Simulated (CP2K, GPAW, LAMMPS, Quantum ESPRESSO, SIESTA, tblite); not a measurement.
## Codes compared on amorphous 59Ga2O3-41P2O5 (mol %) (128 atoms)

Aim: run amorphous 59Ga2O3-41P2O5 (mol %) (128 atoms) in several programs and set results side by side. A plane-wave run serves as the reference.

Main program and level: Quantum ESPRESSO 7.5; Kohn-Sham DFT, PBE, SSSP efficiency 1.3.0 pseudopotentials, plane waves.

## (1) The starting structure

The cell holds 128 atoms: 26 Ga, 18 P and 84 O. Cell: a = 11.545 Å, b = 11.545 Å, c = 11.545 Å, α = 90.0°, β = 90.0°, γ = 90.0°. 128 atoms (26 Fe, 18 P, 84 O) placed at random at 3.33 g/cm³, melted at 5000 K for 10 ps at fixed volume with the Morse and Coulomb pair potential with partial charges (Pedone, Malavasi, Menziani, Cormack and Segre, J. Phys. Chem. B 110, 11780 (2006)). Quenched from 5000 K to 300 K at 100 K/ps and fixed volume, held 10 ps at zero pressure, then minimised at fixed cell. Then Fe was replaced by Ga and the cell scaled by 1.005 (the potential has no terms for the new elements, so the cell is a start for a DFT relaxation).

## (2) The reference run

Input file pw.in:

```
&control
  calculation = 'scf'
  pseudo_dir = './pseudo'
  outdir = './tmp'
  disk_io = 'none'
  tprnfor = .true.
  tstress = .true.
/
&system
  ibrav = 0
  nat = 128
  ntyp = 3
  ecutwfc = 70
  ecutrho = 560
  nosym = .true.
  occupations = 'smearing'
  smearing = 'fd'
  degauss = 0.003675
/
&electrons
  conv_thr = 6.4e-07
  electron_maxstep = 100
  mixing_beta = 0.4
  mixing_mode = 'plain'
  diagonalization = 'david'
/
ATOMIC_SPECIES
Ga 69.723 Ga.upf
P 30.974 P.upf
O 15.999 O.upf
CELL_PARAMETERS angstrom
11.54471 0.00000 0.00000
0.00000 11.54471 0.00000
0.00000 0.00000 11.54471
ATOMIC_POSITIONS crystal
Ga 0.20196 0.80601 0.76739
Ga 0.89531 0.39977 0.20772
Ga 0.59146 0.11280 0.82398
Ga 0.67368 0.33712 0.94431
Ga 0.71516 0.45101 0.71797
Ga 0.59842 0.38076 0.27994
Ga 0.28172 0.02553 0.26556
Ga 0.44121 0.33387 0.75389
Ga 0.17012 0.25614 0.84308
Ga 0.38102 0.48147 0.32262
Ga 0.52090 0.52927 0.55102
Ga 0.99820 0.22294 0.48204
[... 112 atom lines left out ...]
O 0.93826 0.25830 0.64702
O 0.15027 0.98036 0.36979
O 0.20400 0.61542 0.03893
O 0.90626 0.51422 0.75910
K_POINTS gamma
```

On the command line:

```sh
$ OMP_NUM_THREADS=1 pw.x -in pw.in > output.txt
```

The program printed:

```text
Program PWSCF
     gamma-point specific algorithms are used
     sticks:   dense  smooth     PW     G-vecs:    dense   smooth      PW
     Sum       21217   10605   2637              2324045   821401  102399
     bravais-lattice index     =            0
     lattice parameter (alat)  =      21.8163  a.u.
     unit-cell volume          =   10383.5459 (a.u.)^3
     number of atoms/cell      =          128
     number of atomic types    =            3
     number of electrons       =       932.00
     number of Kohn-Sham states=          559
     kinetic-energy cutoff     =      70.0000  Ry
     charge density cutoff     =     560.0000  Ry
     scf convergence threshold =      6.4E-07
     mixing beta               =       0.4000
[... lines left out ...]
     number of k points=     1  Fermi-Dirac smearing, width (Ry)=  0.0037
[... lines left out ...]
     total energy              =  -10973.43469747 Ry
[... lines left out ...]
     total energy              =  -10981.65850860 Ry
[... lines left out ...]
     total energy              =  -10983.92427491 Ry
[... lines left out ...]
     c_bands:  1 eigenvalues not converged
[... lines left out ...]
     total energy              =  -10983.95228679 Ry
[... lines left out ...]
     total energy              =  -10983.95228648 Ry
[... lines left out ...]
   -15.7158 -15.7023 -15.6694 -15.5599 -15.4993 -15.4374 -15.4167 -15.3825
   -15.2732 -14.7580 -14.7148 -14.6410 -14.3863 -14.1726 -14.0495 -14.0158
[...]
14.0168  14.0479  14.1002  14.1202  14.1872  14.2019  14.2448  14.2671
    14.3243  14.3653  14.3967  14.4096  14.4703  14.5266  14.5453  14.5862
    14.6175  14.6534  14.6918  14.7042  14.7607  14.7869  14.8086
     the Fermi energy is     6.2886 ev
!    total energy              =  -10983.95228652 Ry
     estimated scf accuracy    <       0.00000057 Ry
     smearing contrib. (-TS)   =      -0.00000007 Ry
     internal energy E=F+TS    =  -10983.95228646 Ry
     The total energy is F=E-TS. E is the sum of the following terms:
     one-electron contribution =   -4756.74005337 Ry
     hartree contribution      =    3110.68513544 Ry
     xc contribution           =   -1712.18519479 Ry
     ewald contribution        =   -3916.60948430 Ry
     one-center paw contrib.   =   -3709.10268944 Ry
     convergence has been achieved in  16 iterations
     Forces acting on atoms (cartesian axes, Ry/au):
     atom    1 type  1   force =     0.00514695    0.00507074   -0.00523101
     atom    2 type  1   force =     0.00819475   -0.00939288    0.03959860
     atom    3 type  1   force =    -0.02200707   -0.05387276   -0.00119313
[...]
atom  127 type  3   force =     0.06087382   -0.00067935    0.01436758
     atom  128 type  3   force =     0.00189622   -0.01937942    0.01289845
     Total force =     0.793746     Total SCF correction =     0.000794
     Computing stress (Cartesian axis) and pressure
          total   stress  (Ry/bohr**3)                   (kbar)     P=        0.89
   0.00007093   0.00001546   0.00003109           10.43        2.27        4.57
   0.00001546  -0.00007335   0.00002832            2.27      -10.79        4.17
   0.00003109   0.00002832   0.00002058            4.57        4.17        3.03
     Message from routine punch:
     Nothing written, as per user request (disk_io='none')
```

Wall time 62 min (1 thread of Arm Neoverse V2, shared host); peak memory 7.3 GiB.

Banners, paths, timers and routine set-up lines are dropped from the logs unmarked, and long logs keep their key lines alone; longer cuts are marked.

Numbers from this run:

* r.m.s. force component: 1.041 eV/Å
* longest force: 3.749 eV/Å
* pressure: 0.089 GPa
* gap (highest filled to lowest empty level): 1.536 eV

## (3) What was run beside it

The programs:
- CP2K 2026.2: Gaussian basis with GTH pseudopotentials and a plane-wave density; labels give functional, basis (MOLOPT sets; SR short-range, UZH the newer set with its own potentials), grid cutoff/relative cutoff and solver (OT: orbital transformation; TRS4, TC2, SIGN: linear-scaling purification with its sparsity filter), or its built-in tight binding.
- GPAW 26.7.0: PAW with atomic orbitals (LCAO), plane waves or a real-space grid of spacing h.
- SIESTA 5.4.2: numerical atomic orbitals, whose automatically made sets are far from complete, with PseudoDojo norm-conserving potentials that we converted to its format (checked against plane waves on the same files for H, C, O, Si, Ge and Ca alone); labels give functional, basis size, energy shift and mesh cutoff.
- tblite 0.8.0: extended tight binding, driven from Python.

All use the same cell and atoms; the electronic-structure runs use the same k-mesh, and an electronic temperature of 580 K (0.05 eV) where levels are smeared.

Differences are against the plane-wave reference, forces as r.m.s. over components; share is that over the reference's r.m.s. force, slope the least-squares factor from reference forces to these. Total energies of different programs have different zeros and aren't compared.

```
                                                                       run  Δ force, r.m.s. (meV/Å)  share (%)  slope  Δ pressure (GPa)  Δ gap (eV)  cores  CPU time  memory (GiB)
                                                                 reference                        -          -      -                 -           -      1    62 min           7.3
CP2K PBE, DZVP-MOLOPT-SR, 800/50 Ry, SIGN filter 1e-04, SCF 1e-05 (coarse)                      265       25.4  0.961             0.287           -      4         -             -
         CP2K PBE, DZVP-MOLOPT-SR, 800/50 Ry, SIGN filter 1e-05, SCF 1e-06                      291       27.9  0.987              1.65           -      4         -             -
         CP2K PBE, DZVP-MOLOPT-SR, 800/50 Ry, SIGN filter 1e-06, SCF 1e-06                      297       28.5  0.953             0.581           -      4         -             -
                      CP2K PBE, DZVP-MOLOPT-SR, 800/50 Ry, diagonalisation                     99.5       9.55  0.974             0.997     -0.0893      4         -             -
                      CP2K PBE, SZV-MOLOPT-SR, 800/50 Ry, OT DIIS (coarse)                     3034        291  3.068              31.9      -0.618      2         -             -
                                              GPAW PBE, LCAO dzp, h 0.18 Å                      461       44.3  1.248                 -      -0.194      2         -             -
                                GPAW PBE, LCAO szp(dzp), h 0.18 Å (coarse)                      566       54.3  1.357                 -      -0.377      1         -             -
                                             GPAW RPBE, LCAO dzp, h 0.18 Å                      508       48.8  1.273                 -      -0.131      2         -             -
                       SIESTA PBE, DZ, shift 0.01 Ry, mesh 500 Ry (coarse)                     2185        210  2.433              18.0      -0.252      2         -             -
                               SIESTA PBE, DZP, shift 0.01 Ry, mesh 500 Ry                      211       20.3  1.141              2.48      -0.176      4         -             -
                                                           tblite GFN1-xTB                      390       37.5  0.787              2.94           -      1         -             -
```

Rows marked coarse were listed beforehand as settings not expected to be converged; some can still land near the reference.

CPU time is summed over cores on a shared host, where runs went side by side, so it is rough.

Runs without a result: CP2K GFN1-xTB, OT DIIS (not converged, the SCF not settling).

Mean charges by element (e), by run and scheme:

```
                                                              run     scheme     Ga      P      O
CP2K PBE, DZVP-MOLOPT-SR, 800/50 Ry, SIGN filter 1e-05, SCF 1e-06   Mulliken  +0.82  +0.82  -0.43
CP2K PBE, DZVP-MOLOPT-SR, 800/50 Ry, SIGN filter 1e-06, SCF 1e-06   Mulliken  +0.86  +0.82  -0.44
             CP2K PBE, DZVP-MOLOPT-SR, 800/50 Ry, diagonalisation   Mulliken  +0.84  +0.82  -0.44
             CP2K PBE, DZVP-MOLOPT-SR, 800/50 Ry, diagonalisation  Hirshfeld  +0.58  +0.47  -0.28
                      SIESTA PBE, DZP, shift 0.01 Ry, mesh 500 Ry  Hirshfeld  +0.49  +0.40  -0.24
                                                  tblite GFN1-xTB   Mulliken  +0.57  +0.55  -0.30
```

Within one program, basis, potentials and functional, energies share a zero. Each run against its twin at the usual cutoff or grid and solver:

```
                                                              run                                        twin  Δ energy (meV/atom)  Δ force, r.m.s. (meV/Å)
CP2K PBE, DZVP-MOLOPT-SR, 800/50 Ry, SIGN filter 1e-04, SCF 1e-05  DZVP-MOLOPT-SR, 800/50 Ry, diagonalisation                 24.2                      248
CP2K PBE, DZVP-MOLOPT-SR, 800/50 Ry, SIGN filter 1e-05, SCF 1e-06  DZVP-MOLOPT-SR, 800/50 Ry, diagonalisation                 18.1                      271
CP2K PBE, DZVP-MOLOPT-SR, 800/50 Ry, SIGN filter 1e-06, SCF 1e-06  DZVP-MOLOPT-SR, 800/50 Ry, diagonalisation                 21.3                      281
```

## (4) Outcome

| Quantity | Value |
| --- | --- |
| reference r.m.s. force component | 1.04 eV/Å |
| nearest in forces | CP2K PBE, DZVP-MOLOPT-SR, 800/50 Ry, diagonalisation, 9.5 % |
| farthest in forces | CP2K PBE, SZV-MOLOPT-SR, 800/50 Ry, OT DIIS (coarse), 291 % |

**Reading.** The PBE runs in local orbitals, coarse settings apart, differ by 9.5 % (CP2K PBE, DZVP-MOLOPT-SR, 800/50 Ry, diagonalisation) to 44 % (GPAW PBE, LCAO dzp, h 0.18 Å); basis, grid and potentials can all enter. Tight binding differs by 37 % (tblite GFN1-xTB); it is another model, with fitted parameters of its own, and the xTB methods hold dispersion. Rows with another functional or a dispersion term differ by 49 % (GPAW RPBE, LCAO dzp, h 0.18 Å), which mixes the change of model with differences of basis and potentials. Runs with settings chosen to be coarse differ by 25 % (CP2K PBE, DZVP-MOLOPT-SR, 800/50 Ry, SIGN filter 1e-04, SCF 1e-05) to 291 % (CP2K PBE, SZV-MOLOPT-SR, 800/50 Ry, OT DIIS), their programs' other errors included. SIESTA PBE, DZP, shift 0.01 Ry, mesh 500 Ry stiffens the forces by a factor of 1.14 while following their directions (correlation 0.992). At the same functional, gaps differ from the reference's 1.54 eV by between -0.62 and -0.09 eV. In pressure, CP2K PBE, SZV-MOLOPT-SR, 800/50 Ry, OT DIIS misses by +31.9 GPa, at the same functional. Charges hang on model, scheme and program or settings: among these rows the mean for P runs from +0.40 to +0.82 e. With SIGN, tightening the sparsity filter from 1e-04 to 1e-06, and the SCF threshold with it, takes the force difference from the cubic solver from 248 to 281 meV/Å. In the reference: filled and empty levels are parted by 1.54 eV (on the run's k-points); a semilocal functional tends to put such gaps too low. In a disordered cell it changes from sample to sample, and tail or defect levels can set it. Periodic xTB results under one method name differ between programs and library versions. The potentials hold different valence shells: 932 electrons in the reference, 672 in GPAW; this bears on differences. GPAW's setups keep the filled d shell of Ga in the core. The reference's pressure holds the uncorrected Pulay stress of its 70 Ry basis, so small pressure differences, and their order, may be the reference's own error. In our tests on small cells the SSSP efficiency potentials stood apart from two norm-conserving sets, for C–F bonds most and for P–O bonds less, so differences between them and other runs here needn't be the other run's error. GPAW's Ga setup keeps the 3d shell in the core. The quench rate of 100 K/ps is many orders above laboratory rates, so the cell is likely richer in defects and strain than a real sample. The network of bonds at the start is that of the classical potential that made the cell, and needn't be the one that DFT or experiment would give. The electronic-structure runs sample only Γ, in a cell whose shortest periodic width is 12 Å.

[Also dropped from logs without a mark: logging warnings of Python, and SIESTA's first energy breakdown and zero terms.]

[Logs are printed without paths, hosts, clocks, repeated set-up lines and the standing remarks that a program may print on its own settings, such as how far it seeks lower states.]

[Hosts, paths, dates, database ids (printed as entryN), source tags and the programs' standing remarks are cut or masked in the printed files.]
